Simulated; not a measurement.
# Collinear magnetic orders of NaNiO2, part 2 of 2

A self-consistent run ends on one state, which hangs on the start. Several orders of NaNiO2 are therefore started and their energies compared.

Plane-wave spin-polarised DFT; first run at PBEsol with U = 6 eV on Ni d; each input names its own settings.

So far, largest site moment (μB): step 2 (run 1 (ferro +)) 1.23; step 3 (run 2 (antiferro q=(0,0,1/2) +−)) 1.23.

## Step 4: Run 3 (antiferro q=(0,1/2,1/2) +−)

Level of this step: PBEsol with U = 6 eV on Ni d; plane-wave spin-polarised DFT, collinear, PAW, self-consistent single point; PAW set soft_1.

A self-consistent run from these starting moments shows which magnetic state they lead to.

The shells start from the occupation matrices of the lowest run so far, in the hope that the orders share one orbital state.

The cell is doubled to 8 atoms to hold this order.

This run holds the same structure in another cell (b 5.445 → 10.890 Å, c 10.890 → 10.485 Å, α 31.4 → 15.7°, β 31.4 → 27.5°).

Input file input.yaml:

```yaml
crystal:
  lattice:
    - [1.4725919176, 0.85020134, 5.1728483878]
    - [-2.9451838352, 1.70040268, 10.3456967756]
    - [-1.4725919176, -0.85020134, 10.3456967756]
  atoms:
    - { symbol: Na, position: [0.5, 0.0, 0.5] }
    - { symbol: Na, position: [0.5, 0.5, 0.5] }
    - { symbol: Ni, position: [0.0, 0.0, 0.0], spin: 2.0 }
    - { symbol: Ni, position: [0.0, 0.5, 0.0], spin: -2.0 }
    - { symbol: O, position: [0.26896567, 0.0, 0.26896567] }
    - { symbol: O, position: [0.26896567, 0.5, 0.26896567] }
    - { symbol: O, position: [0.73103433, 0.0, 0.73103433] }
    - { symbol: O, position: [0.73103433, 0.5, 0.73103433] }
magnetization:
  spin_polarized: true
kpoints:
  mp_grid: { grid: [10, 5, 10] }
hamiltonian:
  xc: pbesol
  hubbard:
    occupation_matrices:
      a1_more:
        matrix:
          - [0.9955, 0.0, 0.0, 0.0, 0.0]
          - [0.0, 0.9298, 0.0, 0.0, 0.0462]
          - [0.0, 0.0, 0.9298, 0.0462, 0.0]
          - [0.0, 0.0, 0.0462, 0.9612, 0.0]
          - [0.0, 0.0462, 0.0, 0.0, 0.9612]
      a1_less:
        matrix:
          - [0.9954, 0.0, 0.0, 0.0, 0.0]
          - [0.0, 0.5627, 0.0, 0.0, 0.3464]
          - [0.0, 0.0, 0.5627, 0.3464, 0.0]
          - [0.0, 0.0, 0.3464, 0.7199, 0.0]
          - [0.0, 0.3464, 0.0, 0.0, 0.7199]
    sites:
      - { site: 2, l: d, u_eff: 6.0, starting_ns: [{ spin: up, occupation_matrix: a1_more }, { spin: down, occupation_matrix: a1_less }] }
      - { site: 3, l: d, u_eff: 6.0, starting_ns: [{ spin: up, occupation_matrix: a1_less }, { spin: down, occupation_matrix: a1_more }] }
    projectors: ortho-atomic
  pseudopotentials: { kind: paw, paw: { folder: soft_1 }, xc_functional: pbe }
scf:
  occupations: { method: fermi_dirac, width: 0.05 }
  lower_state_search: "off"
checkpoint:
  write: ground.run
  compress: false
  write_wavefunctions: false
  write_every: 100000
```

Started as:

```sh
dft run input.yaml --threads 4 --pin off --max-ram 8192MiB --backend cpu --events-out ev --progress --plain --runs-dir out
```

Numbers of over 12 decimals in the logs are rounded to 6 here.

What it wrote:

```text
[...]
Crystal: 8 atoms, lattice volume = 77.717 Å³
Basis set: ecut = 420 eV, 1519 PW (Γ), FFT grids on a1, a2−a3, −2a1+a3
Bands: 50, of which v1, the nominal top of the filled ones, is band 39 counted from 1 (38 counted from 0)
Symmetry: 4 space group operations
[...]
k-points: 156 of 500
[...]
Starting moments: Σ|m| = 4 μB on 2 of 8 sites
[...]
Free energy (F): -16799.343399 eV
[...]
Internal energy: -16799.304573 eV  (E = F + TS)
E sigma→0 (E₀):  -16799.323986 eV
Entropy (-TS):   -0.038826 eV (-4.853 meV/atom)
Fermi energy:    9.239315 eV
[...]
--- Specified on-site occupations, and those of the state reported ---
  electrons in the specified blocks: 16.6762 specified, 16.6798 found
[...]
Occupation matrices written to <dir>
[key lines of the parts left out:]
SCF converged after 20 iterations
Magnetization: 0.0000 μB (39.0000 up, 39.0000 down)
```

Elapsed: 12 s, on 4 threads of Intel Xeon Platinum 8488C (Sapphire Rapids), shared host; peak memory 1.1 GiB.

Site moment by atom:

```csv
atom,site moment (μB)
Na1,0.00
Na2,0.00
Ni3,1.23
Ni4,-1.23
O5,0.01
O6,-0.01
O7,0.01
O8,-0.01
```

The run ends antiferromagnetic, with moments up to 1.23 μB, 11.1 meV an atom above the first run in free energy.

## Step 5: Start 4: antiferro q=(1/2,1/2,1/2) +−

A self-consistent run from these starting moments shows which magnetic state they lead to.

The shells start from the occupation matrices of the lowest run so far, in the hope that the orders share one orbital state.

The cell is doubled to 8 atoms to hold this order.

This run holds the same structure in another cell (a 5.445 → 10.890 Å, b 10.890 → 10.485 Å, α 15.7 → 16.1°, β 27.5 → 15.7°, γ 31.4 → 15.7°).

input.yaml, the sections that differ from step 4:

```yaml
crystal:
  lattice:
    - [2.9451838352, 1.70040268, 10.3456967756]
    - [0.0, 1.70040268, 10.3456967756]
    - [1.4725919176, -0.85020134, 10.3456967756]
  atoms:
    - { symbol: Na, position: [0.75, 0.5, 0.5] }
    - { symbol: Na, position: [0.25, 0.5, 0.5] }
    - { symbol: Ni, position: [0.0, 0.0, 0.0], spin: 2.0 }
    - { symbol: Ni, position: [0.5, 0.0, 0.0], spin: -2.0 }
    - { symbol: O, position: [0.865517165, 0.26896567, 0.26896567] }
    - { symbol: O, position: [0.365517165, 0.26896567, 0.26896567] }
    - { symbol: O, position: [0.634482835, 0.73103433, 0.73103433] }
    - { symbol: O, position: [0.134482835, 0.73103433, 0.73103433] }
kpoints:
  mp_grid: { grid: [5, 10, 10] }
# magnetization, hamiltonian, scf, checkpoint: as in step 4
```

What it wrote:

```text
[...]
Crystal: 8 atoms, lattice volume = 77.717 Å³
Basis set: ecut = 420 eV, 1493 PW (Γ), FFT grids on a1−a3, a2−a3, a3
Bands: 50, of which v1, the nominal top of the filled ones, is band 39 counted from 1 (38 counted from 0)
Symmetry: 12 space group operations
[...]
k-points: 58 of 500
[...]
Starting moments: Σ|m| = 4 μB on 2 of 8 sites
[...]
Free energy (F): -16799.414259 eV
[...]
Internal energy: -16799.372144 eV  (E = F + TS)
E sigma→0 (E₀):  -16799.393201 eV
Entropy (-TS):   -0.042115 eV (-5.264 meV/atom)
Fermi energy:    9.173756 eV
[...]
--- Specified on-site occupations, and those of the state reported ---
  electrons in the specified blocks: 16.6762 specified, 16.6775 found
[...]
Occupation matrices written to <dir>
[key lines of the parts left out:]
SCF converged after 15 iterations
Magnetization: 0.0000 μB (39.0000 up, 39.0000 down)
```

Wall time 3.3 s (4 threads); peak memory 0.67 GiB.

The run ends antiferromagnetic, with moments up to 1.22 μB, 2.28 meV an atom above the first run in free energy.

## Step 6: Energies of the orders

Lowest of the starts tried; no proof of the ground state. Ranking, by row:

```csv
typed order,final state,order kept,energy over the lowest (meV an atom),energy (meV a magnetic atom),largest moment (μB),net moment (μB a cell),atoms
ferro +,ferromagnetic,yes,0,0,1.227,1,4
"antiferro q=(1/2,1/2,1/2) +-",antiferromagnetic,yes,2.285,9.139,1.223,0,8
"antiferro q=(0,1/2,1/2) +-",antiferromagnetic,yes,11.14,44.57,1.231,0,8
"antiferro q=(0,0,1/2) +-",antiferromagnetic,yes,11.99,47.97,1.228,0,8
```

## Step 7: Do the couplings give these energies?

Couplings from a run on the lowest state (constrained moments), the nearest shells, then any above a tenth of the largest J:

```csv
pair,distance (Å),mean J (meV),range within the shell (meV)
Ni–Ni,2.95,4.38,0
Ni–Ni,5.10,-0.129,0
Ni–Ni,5.45,-0.00445,0
Ni–Ni,5.89,3.99,0
Ni–Ni,6.19,0.602,0
Ni–Ni,6.86,0.0825,0
Ni–Ni,7.79,-0.0283,0
Ni–Ni,8.02,-0.00391,0
```

With E = −Σ J e·e over ordered pairs, summed pair by pair out to 11.56 Å, the orders cost (meV a magnetic atom):

```csv
typed order,self-consistent,from the couplings
ferro +,0.0,0.0
"antiferro q=(1/2,1/2,1/2) +-",9.1,8.4
"antiferro q=(0,1/2,1/2) +-",44.6,34.5
"antiferro q=(0,0,1/2) +-",48.0,40.8
```

## Step 8: Summary of results

| Quantity | Value |
| --- | --- |
| lowest state found | ferromagnetic (typed ferro +) |
| largest site moment in that state | 1.23 μB |
| net moment a cell in that state | 1 μB |
| next state | antiferromagnetic, 9.14 meV a magnetic atom higher |

Of the runs that finished, the ferromagnetic state from the start «ferro +» lies lowest, with moments up to 1.23 μB, 9.1 meV a magnetic atom below the next, an antiferromagnetic state. The moments on Ni change by no more than 1 % between the orders, so they keep their size. The couplings rank the orders as the self-consistent runs do; the largest miss is 10.1 meV, on an order at 44.6 meV. These are free energies at a smearing of 0.05 eV; extrapolated to zero width the step to the next state is 10.8 meV a magnetic atom.

To bear in mind: Only free energies at a smearing of 0.05 eV are compared; with states at the Fermi level the differences shift at zero width. Only 4 distinct end states were reached, which is no proof of the ground state: further patterns and wavevectors are not in the ranking. The cell is a computed entry of a database, at its computed volume; whether it is the phase that this substance takes at low temperature was not checked, so the results belong to this structure alone. This state has no gap, for one spin at least. Whether the real crystal is a metal was not checked: correlation or a distortion that this level or cell lacks can open a gap in such compounds, and a U can create order in a metal.

[Logs and program files are shortened in this print: banners, set-up blocks, solver, clock and traceback lines can be left out without a mark of their own.]

[Logs are printed without paths, hosts, clocks, repeated set-up lines and the standing remarks that a program may print on its own settings, such as how far it seeks lower states.]

[Hosts, paths, dates, database ids (printed as entryN), source tags and the programs' standing remarks are cut or masked in the printed files.]

[Where a cell is said to come from a database of computed structures, the database is the Materials Project.]
